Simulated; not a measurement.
**Mg_Zn in ZnO (P6_3mc), charge −1**

How does the lattice of ZnO (P6_3mc) respond to Mg_Zn at charge −1, and which states lie at the filling edge? The model is a cell of 72 host atoms with 1 Zn taken out and 1 Mg put in.

Method: plane-wave PAW DFT, r2SCAN; relaxation and single points of a defect supercell at fixed charge in a uniform background.

## Step 1: Set-up

The cell holds 72 atoms: 35 Zn, 36 O and 1 Mg. Cell: a = 9.705 Å, b = 9.705 Å, c = 10.424 Å, α = 90.0°, β = 90.0°, γ = 120.0°. It derives from ZnO (space group P6_3mc). Nearest the centre at fractional (0.444, 0.556, 0.500): Mg38 at 0.00 Å, O11 at 1.97 Å, O43 at 1.97 Å, O35 at 1.97 Å, O40 at 1.98 Å, Zn9 at 3.21 Å, Zn41 at 3.21 Å, Zn13 at 3.21 Å. The cell carries charge −1.

Coordinates:

```xyz
72
Lattice="9.7047 0.0000 0.0000 -4.8523 8.4045 0.0000 0.0000 0.0000 10.4244" Properties=species:S:1:pos:R:3 pbc="T T T"
Zn    1.6174    0.9338    2.6083
Zn    0.0000    1.8677    0.0022
O     1.6174    0.9338    4.5862
O     0.0000    1.8677    1.9801
Zn    1.6174    0.9338    7.8205
Zn    0.0000    1.8677    5.2144
O     1.6174    0.9338    9.7984
O     0.0000    1.8677    7.1923
Zn    0.0000    3.7353    2.6083
Zn   -1.6174    4.6692    0.0022
O     0.0000    3.7353    4.5862
O    -1.6174    4.6692    1.9801
Zn    0.0000    3.7353    7.8205
Zn   -1.6174    4.6692    5.2144
O     0.0000    3.7353    9.7984
O    -1.6174    4.6692    7.1923
Zn   -1.6174    6.5368    2.6083
Zn   -3.2349    7.4707    0.0022
O    -1.6174    6.5368    4.5862
O    -3.2349    7.4707    1.9801
Zn   -1.6174    6.5368    7.8205
Zn   -3.2349    7.4707    5.2144
O    -1.6174    6.5368    9.7984
O    -3.2349    7.4707    7.1923
Zn    4.8523    0.9338    2.6083
Zn    3.2349    1.8677    0.0022
O     4.8523    0.9338    4.5862
O     3.2349    1.8677    1.9801
Zn    4.8523    0.9338    7.8205
Zn    3.2349    1.8677    5.2144
O     4.8523    0.9338    9.7984
O     3.2349    1.8677    7.1923
Zn    3.2349    3.7353    2.6083
Zn    1.6174    4.6692    0.0022
O     3.2349    3.7353    4.5862
O     1.6174    4.6692    1.9801
Zn    3.2349    3.7353    7.8205
Mg    1.6174    4.6692    5.2144
O     3.2349    3.7353    9.7984
O     1.6174    4.6692    7.1923
Zn    1.6174    6.5368    2.6083
Zn    0.0000    7.4707    0.0022
O     1.6174    6.5368    4.5862
O     0.0000    7.4707    1.9801
Zn    1.6174    6.5368    7.8205
Zn    0.0000    7.4707    5.2144
O     1.6174    6.5368    9.7984
O     0.0000    7.4707    7.1923
Zn    8.0872    0.9338    2.6083
Zn    6.4698    1.8677    0.0022
O     8.0872    0.9338    4.5862
O     6.4698    1.8677    1.9801
Zn    8.0872    0.9338    7.8205
Zn    6.4698    1.8677    5.2144
O     8.0872    0.9338    9.7984
O     6.4698    1.8677    7.1923
Zn    6.4698    3.7353    2.6083
Zn    4.8523    4.6692    0.0022
O     6.4698    3.7353    4.5862
O     4.8523    4.6692    1.9801
Zn    6.4698    3.7353    7.8205
Zn    4.8523    4.6692    5.2144
O     6.4698    3.7353    9.7984
O     4.8523    4.6692    7.1923
Zn    4.8523    6.5368    2.6083
Zn    3.2349    7.4707    0.0022
O     4.8523    6.5368    4.5862
O     3.2349    7.4707    1.9801
Zn    4.8523    6.5368    7.8205
Zn    3.2349    7.4707    5.2144
O     4.8523    6.5368    9.7984
O     3.2349    7.4707    7.1923
```

Known beforehand: the electronic dielectric constant, (5.30, 5.30, 5.34), and the static one, (10.07, 10.07, 10.93), from a response run on this crystal (DFPT, PBEsol) at that run's own cell.

The cell's shortest repeat is 9.7 Å.

The run is spin-polarised, with the moment locked to 1 μB.

## Step 2: Relaxing the atoms, r2SCAN

Each atom starts 0.05 Å or so off its site in a random direction: a symmetric start keeps its symmetry, and would miss off-centre moves and Jahn–Teller distortions. Forces are taken at one point at (¼, ¼, ¼). The cell holds 1 electron more than the neutral one, with a uniform background that keeps it neutral on the whole. The electron count is odd, so at least one spin is unpaired; this run locks the moment at 1 μB.

The input, qm1_M1.relax/input.yaml:

```yaml
crystal:
  lattice:
    - [3.23489549, 0.0, 0.0]
    - [-1.61744775, 2.80150168, 0.0]
    - [0.0, 0.0, 5.2122085]
  atoms:
    - { symbol: Zn, position: [0.66666667, 0.33333333, 0.50041752] }
    - { symbol: Zn, position: [0.33333333, 0.66666667, 0.00041752] }
    - { symbol: O, position: [0.66666667, 0.33333333, 0.87989248] }
    - { symbol: O, position: [0.33333333, 0.66666667, 0.37989248] }
  supercell: [3, 3, 2]
  defects: [{ substitution: { at: 37, symbol: Mg } }]
total_charge: -1
basis:
  ecutwfc: 500
  xc_grid: 2
hamiltonian:
  xc: r2scan
  pseudopotentials: { kind: paw, paw: { folder: soft_1 } }
kpoints:
  mp_grid: { grid: [1, 1, 1], shift: [0.25, 0.25, 0.25] }
magnetization:
  spin_polarized: true
  initial_magnetization: 1
  spin_locking: { lock_magnetization: hard }
scf:
  occupations: { method: fixed }
  max_iter: 80
output:
  forces: true
  charged_corrections: { epsilon: [5.3, 5.3, 5.34], static_epsilon: [10.07, 10.07, 10.93] }
relax:
  f_tol: 0.02
  max_steps: 80
  random_displacement: { amplitude: 0.05, seed: 7638 }
checkpoint:
  write: "../qm1_M1.relax.run"
  compress: false
  write_wavefunctions: true
  write_every: 100000
```

Launch:

```sh
$ dft run input.yaml --threads 4 --pin off --max-ram 15073MiB --backend cpu --events-out ev --progress --plain --runs-dir out
```

Numbers of over 12 decimals in the logs are rounded to 6 here.

The program printed:

```text
[... repeated set-up lines and file paths are left out, and long positions are rounded to six places ...]
Warning: This run holds its total moment fixed (magnetization.spin_locking.lock_magnetization: hard) and mixes its density by anderson or broyden (scf.mixing.algorithm, typed or taken by auto). [...]
Engine: dft, aarch64-unknown-linux-gnu
Pseudopotentials: kind: paw
Pseudopotential: Zn, paw, valence charge 12, recommended cutoff 500 eV (meta_gga), soft_1/Zn.paw
Pseudopotential: O, paw, valence charge 6, recommended cutoff 500 eV (meta_gga), soft_1/O.paw
Pseudopotential: Mg, paw, valence charge 10, recommended cutoff 500 eV (meta_gga), soft_1/Mg.paw
Functional definition: r2SCAN
  parameter k0 = 0.174
  parameter k1 = 0.065
  parameter a1 = 4.9479
  exchange = r2scan_x(k0 = k0, k1 = k1, a1 = a1)
  correlation = r2scan_c
Crystal: 72 atoms, lattice volume = 850.248 Å³
Basis set: ecut = 500 eV, 21561 PW (Γ), exchange–correlation on 144×144×160 points (8 copies of the dense FFT grid, shifted against one another)
Bands: 396, of which v1, the nominal top of the filled ones, is band 324 counted from 1 (323 counted from 0)
Symmetry: 1 space group operations
k-points: 1
Non-local potential: Zn, projectors of the file, l = 0: 2, l = 1: 2, l = 2: 3, l = 3: 1
Non-local potential: O, projectors of the file, l = 0: 2, l = 1: 2, l = 2: 1
Non-local potential: Mg, projectors of the file, l = 0: 3, l = 1: 2, l = 2: 1
PAW form: soft (Blöchl's): semilocal exchange-correlation on the pseudo side does not see the compensation charge
PAW frozen core: Zn, regenerated for the run's functional (the file was generated under x = pbe(κ = 0.804, μ = 0.219515), c = pbe(β = 0.066725))
PAW frozen core: O, regenerated for the run's functional (the file was generated under x = pbe(κ = 0.804, μ = 0.219515), c = pbe(β = 0.066725))
PAW frozen core: Mg, regenerated for the run's functional (the file was generated under x = pbe(κ = 0.804, μ = 0.219515), c = pbe(β = 0.066725))
PAW one-centre angular grid: Zn, 590 points (default); XC on 160 Gauss nodes
PAW one-centre angular grid: O, 302 points (default); XC on 160 Gauss nodes
PAW one-centre angular grid: Mg, 302 points (default); XC on 224 Gauss nodes
Initial density: superposition of atomic densities (chi_scale 0.1, normalization cell, long waves kept (reshape's long-wave potential 0.07 eV rms))
Starting moments: Σ|m| = 1 μB on 72 of 72 sites
Initial wavefunctions: pseudopotential atomic-orbital guess
Functional: x = r2scan, c = r2scan; τ floored in thin density (d = 2e-4 eV/Å³)
SCF iter   1: F=—  HF=-138824.700568 eV  |F-HF|=—  |Δ(HF+E_count)|=         —  Δρ=5.94e-2 (↑5.69e-2 ↓5.94e-2)  dr2=6.00e1  dr2_τ=4.00e-1  dr2_m=1.42e-2  M=1.000 μB ∫|m|=1.000 μB  β_m=1.20  ethr=3.10e-3  ⟨swp⟩=4.0  Hψ=2882  notcnv=0  defer=140
preconditioner: auto → Resta (q_TF=auto, 2.607 Å⁻¹)  ε∞=5.7  [insulator: Δε(μ)=0.886 eV  Ē_g=14.851 eV  n_scr=242 (ndim 8)  ℏωp=32.2 eV  f_vac=0.000  ε∞_Penn≈5.7]
spin=Collinear: Resta preconditioning applied to the charge; magnetization (m = ρ↑ − ρ↓) channel mixes plain (no charge-response kernel on spin).
SCF iter   2: F=—  HF=-138812.459416 eV  |F-HF|=—  |Δ(HF+E_count)|=    1.22e1  Δρ=3.11e-2 (↑3.11e-2 ↓3.08e-2)  dr2=1.94e1  dr2_τ=8.57e-2  dr2_m=2.04e-4  M=1.000 μB ∫|m|=1.022 μB  β_m=1.20  ethr=3.10e-3  ⟨swp⟩=2.0  Hψ=1438  notcnv=0  defer=138  κ⁻¹=1.0e0(r=1)
SCF iter   3: F=—  HF=-138810.685062 eV  |F-HF|=—  |Δ(HF+E_count)|=    1.77e0  Δρ=8.77e-3 (↑8.63e-3 ↓8.77e-3)  dr2=2.46e0  dr2_τ=1.51e-2  dr2_m=9.90e-4  M=1.000 μB ∫|m|=1.054 μB  β_m=1.20  ethr=2.99e-3  ⟨swp⟩=2.0  Hψ=1204  notcnv=0  defer=138  κ⁻¹=1.7e-2(r=2)
SCF iter   4: F=—  HF=-138810.346831 eV  |F-HF|=—  |Δ(HF+E_count)|=   3.38e-1  Δρ=4.26e-3 (↑3.96e-3 ↓4.26e-3)  dr2=4.12e-1  dr2_τ=5.57e-3  dr2_m=1.87e-3  M=1.000 μB ∫|m|=1.048 μB  β_m=1.20  ethr=3.81e-4  ⟨swp⟩=2.0  Hψ=1372  notcnv=0  defer=140  κ⁻¹=8.2e-3(r=3)
SCF iter   5: F=—  HF=-138810.628490 eV  |F-HF|=—  |Δ(HF+E_count)|=   2.82e-1  Δρ=3.49e-3 (↑3.49e-3 ↓3.31e-3)  dr2=1.70e-1  dr2_τ=1.33e-3  dr2_m=1.46e-4  M=1.000 μB ∫|m|=1.049 μB  β_m=1.20  ethr=6.36e-5  ⟨swp⟩=2.0  Hψ=1229  notcnv=0  defer=141  κ⁻¹=7.7e-4(r=4)
SCF iter   6: F=—  HF=-138810.701091 eV  |F-HF|=—  |Δ(HF+E_count)|=   7.26e-2  Δρ=1.05e-3 (↑6.69e-4 ↓1.05e-3)  dr2=1.85e-2  dr2_τ=1.56e-4  dr2_m=6.41e-4  M=1.000 μB ∫|m|=1.048 μB  β_m=1.20  ethr=2.62e-5  ⟨swp⟩=2.0  Hψ=1309  notcnv=0  defer=141  κ⁻¹=2.8e-4(r=5)
SCF iter   7: F=—  HF=-138810.687720 eV  |F-HF|=—  |Δ(HF+E_count)|=   1.34e-2  Δρ=4.75e-4 (↑4.75e-4 ↓4.71e-4)  dr2=4.22e-3  dr2_τ=4.14e-5  dr2_m=1.05e-5  M=1.000 μB ∫|m|=1.046 μB  β_m=1.20  ethr=2.86e-6  ⟨swp⟩=3.0  Hψ=1247  notcnv=0  defer=141  κ⁻¹=3.9e-5(r=6)
SCF iter   8: F=—  HF=-138810.692192 eV  |F-HF|=—  |Δ(HF+E_count)|=   4.47e-3  Δρ=3.14e-4 (↑3.14e-4 ↓3.00e-4)  dr2=9.98e-4  dr2_τ=1.13e-5  dr2_m=1.88e-6  M=1.000 μB ∫|m|=1.046 μB  β_m=1.20  ethr=6.53e-7  ⟨swp⟩=2.0  Hψ=1376  notcnv=0  defer=141  κ⁻¹=1.1e-5(r=7)
SCF iter   9: F=—  HF=-138810.698638 eV  |F-HF|=—  |Δ(HF+E_count)|=   6.45e-3  Δρ=2.97e-4 (↑2.97e-4 ↓2.87e-4)  dr2=1.27e-3  dr2_τ=3.75e-6  dr2_m=3.32e-7  M=1.000 μB ∫|m|=1.046 μB  β_m=1.20  ethr=1.54e-7  ⟨swp⟩=2.0  Hψ=1309  notcnv=0  defer=141  κ⁻¹=1.6e-6(r=8)
SCF iter  10: F=—  HF=-138810.698353 eV  |F-HF|=—  |Δ(HF+E_count)|=   2.85e-4  Δρ=1.08e-4 (↑1.07e-4 ↓1.08e-4)  dr2=2.37e-4  dr2_τ=9.51e-7  dr2_m=4.51e-8  M=1.000 μB ∫|m|=1.046 μB  β_m=1.20  ethr=1.54e-7  ⟨swp⟩=2.0  Hψ=1210  notcnv=0  defer=141  κ⁻¹=3.9e-7(r=8)
SCF iter  11: F=—  HF=-138810.698194 eV  |F-HF|=—  |Δ(HF+E_count)|=   1.59e-4  Δρ=4.66e-5 (↑4.66e-5 ↓3.63e-5)  dr2=4.15e-5  dr2_τ=2.83e-7  dr2_m=6.95e-7  M=1.000 μB ∫|m|=1.046 μB  β_m=1.20  ethr=3.67e-8  ⟨swp⟩=2.5  Hψ=1301  notcnv=0  defer=141  κ⁻¹=2.1e-6(r=8)
SCF iter  12: F=-138810.698154 eV  HF=-138810.698153 eV  |F-HF|=5.69e-7  |Δ(HF+E_count)|=   4.04e-5  Δρ=1.28e-5 (↑1.28e-5 ↓9.83e-6)  dr2=1.98e-6  dr2_τ=3.40e-8  dr2_m=6.16e-8  M=1.000 μB ∫|m|=1.046 μB  ethr=1.55e-9  ⟨swp⟩=1.5  Hψ=2105  notcnv=0
SCF 1 converged in 12 iterations: F = -138810.698154 eV  dr2 = 1.98e-6
  greatest PAW one-centre occupation: 1.000 electrons in one spin orbital (limit 2), on the Mg atom at site 37 (counted from 0), in its partial waves of l = 0
relax step   1: F+E_penalty+E_count = -138810.69815389 eV  Δ(F+E_penalty+E_count) = +0.000e0 eV  max|allowed force component| = 1.086e0 eV/Å  Δτ_max = 0.0000 Å  (12 SCF iters, dr2 threshold 1.00e-5 eV, accepted)
[... the SCF cycles and remarks between the steps are left out from here to the last step ...]
[...]
SCF iter   4: F=—  HF=-138811.817801 eV  |F-HF|=—  |Δ(HF+E_count)|=   2.27e-5  Δρ=1.87e-5 (↑1.84e-5 ↓1.87e-5)  dr2=1.19e-5  dr2_τ=1.08e-7  dr2_m=5.03e-8  M=1.000 μB ∫|m|=1.047 μB  β_m=1.20  ethr=4.73e-8  ⟨swp⟩=2.5  Hψ=1206  notcnv=0  defer=134  κ⁻¹=1.2e-3(r=3)
SCF iter   5: F=—  HF=-138811.818497 eV  |F-HF|=—  |Δ(HF+E_count)|=   6.96e-4  Δρ=1.34e-5 (↑1.34e-5 ↓1.32e-5)  dr2=6.79e-6  dr2_τ=5.08e-8  dr2_m=7.67e-9  M=1.000 μB ∫|m|=1.047 μB  β_m=1.20  ethr=1.84e-9  ⟨swp⟩=1.5  Hψ=659  notcnv=0  defer=134  κ⁻¹=2.7e-4(r=4)
SCF iter   6: F=—  HF=-138811.818499 eV  |F-HF|=—  |Δ(HF+E_count)|=   2.50e-6  Δρ=6.07e-6 (↑5.77e-6 ↓6.07e-6)  dr2=1.46e-6  dr2_τ=1.11e-8  dr2_m=1.33e-8  M=1.000 μB ∫|m|=1.047 μB  β_m=1.20  ethr=1.05e-9  ⟨swp⟩=3.0  Hψ=1356  notcnv=0  defer=134  κ⁻¹=7.0e-5(r=5)
SCF iter   7: F=—  HF=-138811.818499 eV  |F-HF|=—  |Δ(HF+E_count)|=   4.82e-8  Δρ=2.60e-6 (↑2.45e-6 ↓2.60e-6)  dr2=1.14e-7  dr2_τ=1.83e-9  dr2_m=4.18e-9  M=1.000 μB ∫|m|=1.047 μB  β_m=1.20  ethr=2.26e-10  ⟨swp⟩=2.0  Hψ=1287  notcnv=0  defer=134  κ⁻¹=2.7e-5(r=6)
SCF iter   8: F=—  HF=-138811.818500 eV  |F-HF|=—  |Δ(HF+E_count)|=   8.67e-8  Δρ=1.73e-6 (↑1.73e-6 ↓1.67e-6)  dr2=4.02e-8  dr2_τ=5.53e-10  dr2_m=6.59e-11  M=1.000 μB ∫|m|=1.047 μB  β_m=1.20  ethr=1.55e-11  ⟨swp⟩=3.0  Hψ=2086  notcnv=0  κ⁻¹=1.6e-6(r=7)
SCF iter   9: F=-138811.818500 eV  HF=-138811.818500 eV  |F-HF|=4.77e-9  |Δ(HF+E_count)|=   1.25e-7  Δρ=6.76e-7 (↑6.36e-7 ↓6.76e-7)  dr2=9.61e-9  dr2_τ=1.11e-10  dr2_m=7.52e-11  M=1.000 μB ∫|m|=1.047 μB  ethr=6.21e-12  ⟨swp⟩=3.0  Hψ=2058  notcnv=0
SCF 5 converged in 9 iterations: F = -138811.818500 eV  dr2 = 9.61e-9
relax step   5: F+E_penalty+E_count = -138811.81849966 eV  Δ(F+E_penalty+E_count) = -7.677e-4 eV  max|allowed force component| = 5.577e-3 eV/Å  Δτ_max = 0.0071 Å  (9 SCF iters, accepted)
NSCF: frozen V_eff on 1 k-points
the band table was solved once a step of the walk had ended and its energy, with any forces and stress, was formed, with the checks that follow a solve (3070 applications of the Hamiltonian). They found nothing against the state; [...]
iter 1 solved again at ethr=1.49e-12 eV; its pass at ethr=3.10e-3 eV (dr2=9.66e-9 eV) is discarded
SCF iter   1: F=—  HF=-138811.818500 eV  |F-HF|=—  |Δ(HF+E_count)|=         —  Δρ=6.76e-7 (↑6.37e-7 ↓6.76e-7)  dr2=9.63e-9  dr2_τ=1.11e-10  dr2_m=7.50e-11  M=1.000 μB ∫|m|=1.047 μB  β_m=1.20  ethr=1.49e-12  ⟨swp⟩=2.0  Hψ=2824  notcnv=0
SCF iter   2: F=-138811.818500 eV  HF=-138811.818500 eV  |F-HF|=3.29e-9  |Δ(HF+E_count)|=   2.88e-9  Δρ=4.84e-7 (↑4.84e-7 ↓4.78e-7)  dr2=5.77e-9  dr2_τ=4.82e-11  dr2_m=5.47e-12  M=1.000 μB ∫|m|=1.047 μB  ethr=1.49e-12  ⟨swp⟩=2.0  Hψ=1447  notcnv=0
SCF 6 converged in 2 iterations: F = -138811.818500 eV  dr2 = 5.77e-9
NSCF: frozen V_eff on 1 k-points
the band table was solved once a step of the walk had ended and its energy, with any forces and stress, was formed, with the checks that follow a solve (2224 applications of the Hamiltonian). They found nothing against the state; [...]
SCF converged after 2 iterations
Stability not checked: this state was not tested for a lower state beside it, because the mixer in use, unlike msr1, does not test its closes by its own steps (another_mixer; see scf.mixing.algorithm and scf.lower_state_search)
Magnetization: 1.0000 μB (324.0000 up, 323.0000 down)
Absolute magnetization: 1.0591 μB (∫|ρ↑−ρ↓|, with the PAW one-centre terms)
Spin contamination: 0.0002 ħ² per cell (⟨S²⟩ above its minimum at these occupations)
Per-site moments (μB) at R_I (Å): [(0.00197468, 0.812384), (0.0019617, 0.812403), (0.010420, 0.812918), [... 69 left out ...]
Free energy (F): -138811.818500 eV
Harris-Foulkes:  -138811.818500 eV  (|F-HF|=3.29e-9)
Internal energy: -138811.818500 eV  (E = F + TS)
E sigma→0 (E₀):  -138811.818500 eV
Fermi energy:    9.468186 (↑ 9.468186, ↓ 6.657959) eV
--- Per-component energies (eV) ---
  E_band       = 479.882025
  E_kinetic    = 11283.716449
  E_local      = -79796.718378  (includes V_loc(G=0)·N_el)
  E_nonlocal   = 31181.968939
  E_hartree    = 30031.695212
  E_xc         = -5013.051761
  E_vxc        = -5489.822142  (∫ρ·V_xc dr)
  E_paw        = -73393.755796  (= ΣΔE_a)
  E_vpaw       = -17086.950075  (= ΣTr[D̂ρ^β])
  E_aug_tail   = 0.011720  (compensation charges beyond the density's cutoff)
  E_vtau       = 324.286752  (kinetic-family band-sum trace: ∫τ·v_τ [+ j·A + Jᵃ·Aᵃ] dr)
  E_ewald      = -53098.117206
  E_core_change = -7.567679  (= ΣΔE_core)
  E_smearing   = -0.000000  (= −TS)
  E_closure    = -0.000000  (closes the sum)
  E_deformation_potential = -14.138051  (in the stress; not in F)
  Σ components = -138811.818500   (vs F -138811.818500, Δ=0.00e0)
--- Forces (eV/Å), atoms counted from 1 ---
  atom   1  Zn    -0.00023425     0.00038789    -0.00275304
  atom   2  Zn     0.00049929    -0.00064907     0.00055435
  [... 6 atoms left out ...]
  atom   9  Zn     0.00015859     0.00100151    -0.00156434
  [... 1 atom left out ...]
  atom  11  O     -0.00055624     0.00257499     0.00219270
  [... 1 atom left out ...]
  atom  13  Zn    -0.00002443     0.00076708     0.00146772
  [... 19 atoms left out ...]
  atom  33  Zn    -0.00008284     0.00042082    -0.00175093
  [... 1 atom left out ...]
  atom  35  O      0.00037799     0.00122627     0.00092706
  [... 2 atoms left out ...]
  atom  38  Mg    -0.00118943    -0.00144795     0.00241240
  [... 1 atom left out ...]
  atom  40  O     -0.00139322    -0.00280885    -0.00524833
  atom  41  Zn     0.00042808     0.00092437    -0.00253077
  [... 1 atom left out ...]
  atom  43  O     -0.00114335     0.00073895    -0.00010921
  [... 1 atom left out ...]
  atom  45  Zn    -0.00013844     0.00091567     0.00239797
  [... 27 atoms left out ...]
  max |Σ_I F_I| component: 2.38e-2 eV/Å
--- Charged-cell corrections in eV (Makov–Payne, q = -1.000 e, ε = [10.070, 10.070, 10.930]) ---
  F (periodic)     = -138811.818500  (uncorrected; the corrections below are reported, never added to it)
  E_corr1          = +0.209311  (monopole, q²α_M/2ε̄L, of the cell on which ε is isotropic)
  F Makov-Payne    = -138811.609188  (F + E_corr1; no measured alignment; for a localised charge, not one spread in a band: unchecked)
  no potential alignment in this run, which stands beside a crystal: run the host's input off dft write-host-input, and read the two finished runs by dft place-levels (neither reads a slab, a wire or a sheet, whose cell leaves a vacuum)
--- Band table (eV) ---
  k-point 0 ↑: bands = ["-68.7250", "-33.8478", "-33.8429", "-33.8419", [... 388 left out ...] "17.7162", "17.7254", "17.7649", "17.9311"]
  k-point 0 ↓: bands = ["-68.7242", "-33.8467", "-33.8415", "-33.8408", [... 388 left out ...] "17.7479", "17.7572", "17.8015", "17.9639"]
--- Relaxed structure (5 steps of the walk, 5 accepted, 0 SCFs on fresh bases) ---
  F+E_penalty+E_count = -138811.81849966 eV   max|allowed force component| = 5.577e-3 eV/Å
  atoms:
    - { symbol: Zn, position: [0.222164, 0.110118, 0.250030] }
    - { symbol: Zn, position: [0.111047, 0.221281, -0.000215] }
    [... 6 atoms left out ...]
    - { symbol: Zn, position: [0.221120, 0.442992, 0.250403] }
    [... 1 atom left out ...]
    - { symbol: O, position: [0.223140, 0.444067, 0.440176] }
    [... 1 atom left out ...]
    - { symbol: Zn, position: [0.223159, 0.444003, 0.750392] }
    [... 19 atoms left out ...]
    - { symbol: Zn, position: [0.556144, 0.442962, 0.250435] }
    [... 1 atom left out ...]
    - { symbol: O, position: [0.555201, 0.443904, 0.440289] }
    [... 2 atoms left out ...]
    - { symbol: Mg, position: [0.444447, 0.554556, 0.499215] }
    [... 1 atom left out ...]
    - { symbol: O, position: [0.444510, 0.554762, 0.687999] }
    - { symbol: Zn, position: [0.556076, 0.777911, 0.250432] }
    [... 1 atom left out ...]
    - { symbol: O, position: [0.555013, 0.775897, 0.440227] }
    [... 1 atom left out ...]
    - { symbol: Zn, position: [0.555214, 0.776071, 0.750377] }
    [... 27 atoms left out ...]
```

It took 6.3 min on 4 threads of Arm Neoverse V2, shared host; peak memory 5 GiB.

Relaxation path:

| step | energy less that of the first step (eV) | largest force component (eV/Å) |
| --- | --- | --- |
| 1 | 0.0000 | 1.0858 |
| 2 | -0.6441 | 0.6647 |
| 3 | -1.1196 | 0.0242 |
| 4 | -1.1196 | 0.0242 |
| 5 | -1.1203 | 0.0056 |

The atoms that moved most (Å, from the sites as typed, ahead of the random displacement, the mean shift of all atoms taken out):

| atom | dx | dy | dz | length |
| --- | --- | --- | --- | --- |
| O36 | 0.000 | 0.000 | 0.019 | 0.019 |
| O40 | 0.000 | 0.001 | -0.018 | 0.018 |
| Zn34 | 0.000 | 0.000 | 0.016 | 0.016 |
| Zn33 | 0.009 | -0.005 | 0.005 | 0.011 |
| Zn9 | -0.008 | -0.005 | 0.005 | 0.010 |
| O43 | 0.000 | -0.008 | 0.005 | 0.010 |
| Zn41 | 0.000 | 0.009 | 0.005 | 0.010 |
| O11 | 0.007 | 0.004 | 0.005 | 0.009 |

The largest force component ends at 0.0056 eV/Å, within the tolerance of 0.02 eV/Å. The energy fell by 1.12 eV, counted from the randomly displaced start.

Neighbours of Mg38 at the end:

| atom | distance (Å) |
| --- | --- |
| O11 | 1.959 |
| O43 | 1.959 |
| O35 | 1.960 |
| O40 | 1.968 |
| Zn33 | 3.201 |
| Zn41 | 3.202 |
| Zn9 | 3.202 |
| O36 | 3.208 |
| Zn13 | 3.212 |
| Zn37 | 3.212 |
| Zn45 | 3.213 |
| Zn30 | 3.235 |
| Zn62 | 3.235 |
| Zn6 | 3.236 |
| Zn70 | 3.237 |
| Zn14 | 3.237 |

(Continued in part 2 of 2.)

[Logs are printed without paths, hosts, clocks, repeated set-up lines and the standing remarks that a program may print on its own settings, such as how far it seeks lower states.]

[Hosts, paths, dates, database ids (printed as entryN), source tags and the programs' standing remarks are cut or masked in the printed files.]

[A defect's name tells the site on which it was built; relaxed atoms can leave that site.]

[For some hosts the program warned that the k-mesh of the response run may be too coarse for force constants and the static dielectric constant; such warnings are not shown here.]
